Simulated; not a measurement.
## Formation energy and levels of the hydrogen interstitial H_i (antibonding, by N) in GaN (P6_3mc)

Aim: at which Fermi levels does H_i (antibonding, by N) in GaN (P6_3mc) change its charge? The model is a cell of 72 host atoms with 1 H put in.

Method: place-levels on r2SCAN runs: charge-transition levels and formation energies with image-charge correction and potential alignment at the atomic sites; PAW set soft_1.

Experimental background.

“Momentum selectivity and anisotropy effects in the nitrogen K-edge resonant inelastic X-ray scattering from GaN” (2004, arxiv:cond-mat/0412304) quotes from earlier work for GaN, wurtzite (quoted literature value, sample not specified): band gap (experimental optical band gap (direct, Gamma)) 3.4 eV [Rounded literature optical gap quoted in passing for comparison with the calculation …].

## (1) The structure

The cell holds 73 atoms: 36 Ga, 36 N and 1 H. Cell: a = 9.550 Å, b = 9.550 Å, c = 10.368 Å, α = 90.0°, β = 90.0°, γ = 120.0°. It derives from GaN (space group P6_3mc). Nearest the centre at fractional (0.614, 0.562, 0.405): H73 at 0.00 Å, N35 at 1.03 Å, Ga58 at 1.87 Å, Ga34 at 1.87 Å, Ga33 at 1.89 Å, N67 at 2.42 Å, N43 at 2.42 Å, N60 at 2.76 Å.

Coordinates:

```xyz
73
Lattice="9.5498 0.0000 0.0000 -4.7749 8.2704 0.0000 0.0000 0.0000 10.3677" Properties=species:S:1:pos:R:3 pbc="T T T"
Ga    1.5916    0.9189    2.5873
Ga    0.0000    1.8379    5.1792
N     1.5916    0.9189    4.5405
N     0.0000    1.8379    1.9486
Ga    1.5916    0.9189    7.7711
Ga    0.0000    1.8379   10.3630
N     1.5916    0.9189    9.7243
N     0.0000    1.8379    7.1324
Ga    0.0000    3.6757    2.5873
Ga   -1.5916    4.5947    5.1792
N     0.0000    3.6757    4.5405
N    -1.5916    4.5947    1.9486
Ga    0.0000    3.6757    7.7711
Ga   -1.5916    4.5947   10.3630
N     0.0000    3.6757    9.7243
N    -1.5916    4.5947    7.1324
Ga   -1.5916    6.4325    2.5873
Ga   -3.1833    7.3515    5.1792
N    -1.5916    6.4325    4.5405
N    -3.1833    7.3515    1.9486
Ga   -1.5916    6.4325    7.7711
Ga   -3.1833    7.3515   10.3630
N    -1.5916    6.4325    9.7243
N    -3.1833    7.3515    7.1324
Ga    4.7749    0.9189    2.5873
Ga    3.1833    1.8379    5.1792
N     4.7749    0.9189    4.5405
N     3.1833    1.8379    1.9486
Ga    4.7749    0.9189    7.7711
Ga    3.1833    1.8379   10.3630
N     4.7749    0.9189    9.7243
N     3.1833    1.8379    7.1324
Ga    3.1833    3.6757    2.5873
Ga    1.5916    4.5947    5.1792
N     3.1833    3.6757    4.5405
N     1.5916    4.5947    1.9486
Ga    3.1833    3.6757    7.7711
Ga    1.5916    4.5947   10.3630
N     3.1833    3.6757    9.7243
N     1.5916    4.5947    7.1324
Ga    1.5916    6.4325    2.5873
Ga    0.0000    7.3515    5.1792
N     1.5916    6.4325    4.5405
N     0.0000    7.3515    1.9486
Ga    1.5916    6.4325    7.7711
Ga    0.0000    7.3515   10.3630
N     1.5916    6.4325    9.7243
N     0.0000    7.3515    7.1324
Ga    7.9582    0.9189    2.5873
Ga    6.3665    1.8379    5.1792
N     7.9582    0.9189    4.5405
N     6.3665    1.8379    1.9486
Ga    7.9582    0.9189    7.7711
Ga    6.3665    1.8379   10.3630
N     7.9582    0.9189    9.7243
N     6.3665    1.8379    7.1324
Ga    6.3665    3.6757    2.5873
Ga    4.7749    4.5947    5.1792
N     6.3665    3.6757    4.5405
N     4.7749    4.5947    1.9486
Ga    6.3665    3.6757    7.7711
Ga    4.7749    4.5947   10.3630
N     6.3665    3.6757    9.7243
N     4.7749    4.5947    7.1324
Ga    4.7749    6.4325    2.5873
Ga    3.1833    7.3515    5.1792
N     4.7749    6.4325    4.5405
N     3.1833    7.3515    1.9486
Ga    4.7749    6.4325    7.7711
Ga    3.1833    7.3515   10.3630
N     4.7749    6.4325    9.7243
N     3.1833    7.3515    7.1324
H     3.1833    4.6470    4.2032
```

Known beforehand: the electronic dielectric constant, (5.83, 5.83, 6.02), and the static one, (10.10, 10.10, 11.19), computed on the host (DFPT, PBEsol, on the r2SCAN cell), and a cell off the functional's own equilibrium shifts the ionic part.

The cell's shortest repeat is 9.5 Å.

## (2) Charge states

A transition level is the Fermi level at which two charge states cost the same, so each charge needs its own total energy, at its own relaxed structure.

Random displacements of about 0.05 Å break the site symmetry at the start, so that the relaxation can reach a distorted minimum if there is one. Forces are taken at one point at (¼, ¼, ¼). The cell holds 1 electron more than the neutral one, with a uniform background that keeps it neutral on the whole.

The sampling was tested on the host first: at the k-points planned (1x1x1 shifted 0.25 0.25 0.25) its energy lies -0.023 eV an atom from the dense-mesh value, a large miss, so this sampling is coarse for the host.

One of the inputs; charge, spin and start change from state to state.

qm1.relax/input.yaml

```yaml
crystal:
  lattice:
    - [3.18327254, 0.0, 0.0]
    - [-1.59163627, 2.75679489, 0.0]
    - [0.0, 0.0, 5.18383161]
  atoms:
    - { symbol: Ga, position: [0.66666667, 0.33333333, 0.49910624] }
    - { symbol: Ga, position: [0.33333333, 0.66666667, 0.99910624] }
    - { symbol: "N", position: [0.66666667, 0.33333333, 0.87589376] }
    - { symbol: "N", position: [0.33333333, 0.66666667, 0.37589376] }
  supercell: [3, 3, 2]
  defects:
    - { interstitial: { symbol: H, position: [0.614274, 0.561881, 0.405413] } }
total_charge: -1
basis:
  ecutwfc: 500
  xc_grid: 2
hamiltonian:
  xc: r2scan
  pseudopotentials: { kind: paw, paw: { folder: soft_1 } }
kpoints:
  mp_grid: { grid: [1, 1, 1], shift: [0.25, 0.25, 0.25] }
scf:
  occupations: { method: fixed }
  max_iter: 80
output:
  forces: true
  charged_corrections: { epsilon: [5.83, 5.83, 6.02], static_epsilon: [10.1, 10.1, 11.19] }
relax:
  f_tol: 0.02
  max_steps: 80
  random_displacement: { amplitude: 0.05, seed: 4128 }
checkpoint:
  write: "../qm1.relax.run"
  compress: false
  write_wavefunctions: true
  write_every: 100000
```

The run is started by

```
$ dft run input.yaml --threads 4 --pin off --max-ram 15073MiB --backend cpu --events-out ev --progress --plain --runs-dir out
```

The relaxed structure is kept and the sampling changed to a 2×2×2 shifted mesh.

The run of this state that the levels use, under r2SCAN:

qm1.point/input.yaml

```yaml
crystal:
  checkpoint: "../qm1.relax.run"
  host: checkpoint
total_charge: -1
basis:
  ecutwfc: 500
  xc_grid: 2
hamiltonian:
  xc: r2scan
  pseudopotentials: { kind: paw, paw: { folder: soft_1 } }
kpoints:
  mp_grid: { grid: [2, 2, 2], shift: [0.5, 0.5, 0.5] }
scf:
  occupations: { method: fermi_dirac, width: 0.01 }
  max_iter: 80
output:
  forces: true
  eigenvalues: true
  charged_corrections:
    epsilon: [5.83, 5.83, 6.02]
    static_epsilon: [10.1, 10.1, 11.19]
    defect_position: [0.614274, 0.561881, 0.405413]
  eigenstates: { localisation: true }
  populations: true
  band_densities: [{ bands: [v1, v1] }, { bands: [c1, c1] }]
  write_density: true
  write_potential: true
  volumetric_format: npy
  elf: true
checkpoint:
  read: "../qm1.relax.run"
  write: "../qm1.point.run"
  compress: false
  write_wavefunctions: false
  write_every: 100000
```

Relaxations under r2SCAN at one point at (¼, ¼, ¼); times on 4 threads of Arm Neoverse V2, shared host:

```csv
charge,moment (μB),occupations,outcome,steps,largest displacement against the far atoms (Å),time
−1,0,fixed,converged,15,0.93,5.9 min
0,1,fixed,converged,12,0.67,12 min
+1,0,fixed,converged,5,0.17,2.4 min
```

Single points under r2SCAN at a 2×2×2 shifted mesh; times on 4 threads of Arm Neoverse V2, shared host:

```csv
charge,moment (μB),occupations,outcome,time
−1,0,fermi-dirac,converged,2.7 min
0,1,fermi-dirac,converged,5.6 min
+1,0,fermi-dirac,converged,2.6 min
```

Distances (Å) from H73 to the nearest atoms after relaxation with r2SCAN:

| charge | moment (μB) | 1. | 2. | 3. | 4. | 5. | 6. |
| --- | --- | --- | --- | --- | --- | --- | --- |
| −1 | 0 | N 1.02 | N 2.11 | N 2.14 | Ga 2.19 | Ga 2.20 | Ga 2.23 |
| 0 | 1 | N 1.03 | N 2.14 | Ga 2.14 | N 2.15 | Ga 2.19 | Ga 2.20 |
| +1 | 0 | N 1.03 | Ga 2.05 | Ga 2.07 | Ga 2.07 | N 2.31 | N 2.34 |

## (3) Levels against the band edges, r2SCAN

A charged cell interacts with its images and the background, and its potential has another zero than the host's. place-levels removes the first by a point-charge model, screened by the static dielectric constant since the ions have relaxed around the charge, and the second by comparing potentials at atoms far from the defect.

The host is a run of the defect-free crystal in the same cutoffs, grids and k-points, so that basis and sampling errors cancel in part in the differences. The host is run in a cell of 4 atoms on a matching mesh. Its band edges are searched through the zone by a band path, so the gap is smaller than, or equal to, that on the mesh. Chemical potentials are energies per atom of H (H2 molecule), run with the same functional and cutoff.

levels.point.yaml

```yaml
host:
  run: host.point.run
states: [qm1.point.run, q0_M1.point.run, qp1.point.run]
geometry_from:
  qm1.point.run: qm1.relax.run
  q0_M1.point.run: q0_M1.relax.run
  qp1.point.run: qp1.relax.run
  host.point.run: host.relax.run
chemical_potentials:
  H:
    energy: -15.945394
    dataset: "<sha256 of the dataset>"
epsilon: [5.83, 5.83, 6.02]
static_epsilon: [10.1, 10.1, 11.19]
vertical:
  - { from: qm1.point.run, to: qm1.point_neutral.run }
  - { from: qp1.point.run, to: qp1.point_neutral.run }
```

The run is started by

```
$ dft place-levels levels.point.yaml -- --threads 4 --pin off --max-ram 15073MiB
```

Numbers of over 12 decimals in the logs are rounded to 6 here.

The log of the run:

```text
[... repeated set-up lines and file paths are left out, and long positions are rounded to six places ...]
(+1/0) 3.070 eV above the valence edge, in the conduction band
(0/-1) 3.113 eV above the valence edge (+3.126 eV without the band-filling correction), in the conduction band
formation energy of charge +1: +0.139 eV with the Fermi level at the valence edge
formation energy of charge 0: +3.210 eV with the Fermi level at the valence edge
formation energy of charge -1: +6.322 eV with the Fermi level at the valence edge
vertical -1 to 0: no energy, since no alignment is typed
  the change from vertical[0].from (qm1.point.run) to vertical[0].to (qm1.point_neutral.run): by its potential at epsilon [5.83, 5.83, 6.02] it stands at 0.509 0.323 0.501, with an rms radius of about 1.9 Å (0.9 1.4 0.8 Å across the planes of the cell's [...]
vertical +1 to 0: no energy, since no alignment is typed
  the change from vertical[1].from (qp1.point.run) to vertical[1].to (qp1.point_neutral.run): by its potential at epsilon [5.83, 5.83, 6.02] it stands at 0.510 0.312 0.471, with an rms radius of about 5.8 Å (2.9 3.7 3.4 Å across the planes of the cell's [...]
  edges by r2scan, gap 2.352 eV; the host is sampled to repeats of 19.10 Å
  the defect's cells are sampled to repeats of 19.10 Å, like sampling
  charge +1: -150375.3507 eV with its correction of +0.232 eV, at epsilon [10.1, 10.1, 11.19], aligned at sites: +0.0225 eV, mean over 34 atomic sites at or beyond 4.77 Å from the defect at [0.6143, 0.5619, 0.4054], with -0.000088 for the charge's moments and [...]
  charge 0: +0.000 eV for its dipole among its images, +0.000 omitted
  charge -1: -150350.2143 eV with its correction of +0.165 eV, at epsilon [10.1, 10.1, 11.19], aligned at sites: +0.0448 eV, mean over 34 atomic sites at or beyond 4.77 Å from the defect at [0.6143, 0.5619, 0.4054], with +0.000000 for the charge's moments and [...]
  of states[2] (qp1.point.run): it parts from the run at its places by a charge that spreads by about 3.7 Å along one vector (1.4 Å or more is wide), by its potential at epsilon [5.83, 5.83, 6.02], taken for that of held ions (one typed too small widens it), [...]
  of states[1] (q0_M1.point.run): its displacements don't fall off away from the defect: farther atoms stand 0.014 Å off the host's places. [...]
  of states[0] (qm1.point.run): a band-filling correction moves a carrier to the host's band edge, which changes its energy by -0.014 eV; its displacements don't fall off away from the defect: farther atoms stand 0.022 Å off the host's places. [...]
  of vertical[0].from (qm1.point.run): its displacements don't fall off away from the defect: farther atoms stand 0.022 Å off the host's places. [...]
  of vertical[0].to (qm1.point_neutral.run): its displacements don't fall off away from the defect: farther atoms stand 0.022 Å off the host's places. [...]
  of vertical[1].from (qp1.point.run): it parts from the run at its places by a charge that spreads by about 3.7 Å along one vector (1.4 Å or more is wide), by its potential at epsilon [5.83, 5.83, 6.02], taken for that of held ions (one typed too small [...]
  of vertical[1].to (qp1.point_neutral.run): its moments are held at its close (magnetization.spin_locking), by a field of 0.281 eV a Bohr magneton, and its energy and levels are of the state that this holds: a run that lets them go can end lower; [...]
```

Run time: 0.3 s. Hardware: 4 threads of Arm Neoverse V2, shared host.

Under r2SCAN the gap is 2.35 eV, (+1/0) 3.07 (outside the gap), (0/−1) 3.11 (outside the gap) (with band filling) eV.

Levels between the charges placed, in eV above the valence top:

```csv
,gap (eV),(+1/0),(0/−1)
r2SCAN,2.35,3.07,3.11
```

Corrections by state:

```
charge  moment (μB)  image terms and alignment (eV)  band filling (eV)                                  ε used  over the lowest of its charge, as the program ranks them, band filling apart (eV)
    +1          0.0                           0.232                  -  principal values (10.10, 10.10, 11.19)                                                                              0.000
     0          1.0                           0.000                  -                                       -                                                                              0.000
    −1          0.0                           0.165             -0.014  principal values (10.10, 10.10, 11.19)                                                                              0.000
```

The charged structures listed were also run neutral, and place-levels reads from each pair, by the potential or the spins, how wide the charge is by which they differ; that can be the carrier of either run.

```csv
charge,rms radius (Å),spread where it is widest against the cell (Å),wide from (Å),reading
+1,5.8,3.65,1.43,wide
−1,1.9,1.37,1.43,narrow
```

The neutral runs of these pairs need not share the spin of the lowest neutral state, and very wide values only mean spread over the cell.

From the program's caveats on the states, each cut to its opening words:

- charge +1: it parts from the run at its places by a charge that spreads by about 3.7 Å along one vector (1.4 Å or more is wide), by its potential at epsilon [5.83, 5.83, [...]
- charge 0 (1 μB): its displacements don't fall off away from the defect: farther atoms stand 0.014 Å off the host's places
- charge 0 (1 μB): flagged: stability check not made
- charge −1: a band-filling correction moves a carrier to the host's band edge, which changes its energy by -0.014 eV
- charge −1: its displacements don't fall off away from the defect: farther atoms stand 0.022 Å off the host's places

The host's formation energy from the elements is -0.653 eV per atom; it sets how far the chemical potentials can move.

Formation energies (eV), Ga-rich (Δμ(Ga) = 0.00 eV, Δμ(N) = -1.31 eV, Δμ(H) = 0.00 eV):

| charge | Fermi level at the valence top | at the conduction bottom |
| --- | --- | --- |
| +1 | 0.14 | 2.49 |
| 0 | 3.21 | 3.21 |
| −1 | 6.32 | 3.97 |

Formation energies (eV), N-rich (Δμ(N) = 0.00 eV, Δμ(Ga) = -1.31 eV, Δμ(H) = 0.00 eV):

| charge | Fermi level at the valence top | at the conduction bottom |
| --- | --- | --- |
| +1 | 0.14 | 2.49 |
| 0 | 3.21 | 3.21 |
| −1 | 6.32 | 3.97 |

(Continued in part 2 of 2.)

[Logs are printed without paths, hosts, clocks, repeated set-up lines and the standing remarks that a program may print on its own settings, such as how far it seeks lower states.]

[Hosts, paths, dates, database ids (printed as entryN), source tags and the programs' standing remarks are cut or masked in the printed files.]

[Where a table of states has a column of steps, it counts the stored structures, which are thinned; the runs took as many ionic steps or more.]

[A defect's name tells the site on which it was built; relaxed atoms can leave that site.]

[For some hosts the program warned that the k-mesh of the response run may be too coarse for force constants and the static dielectric constant; such warnings are not shown here.]
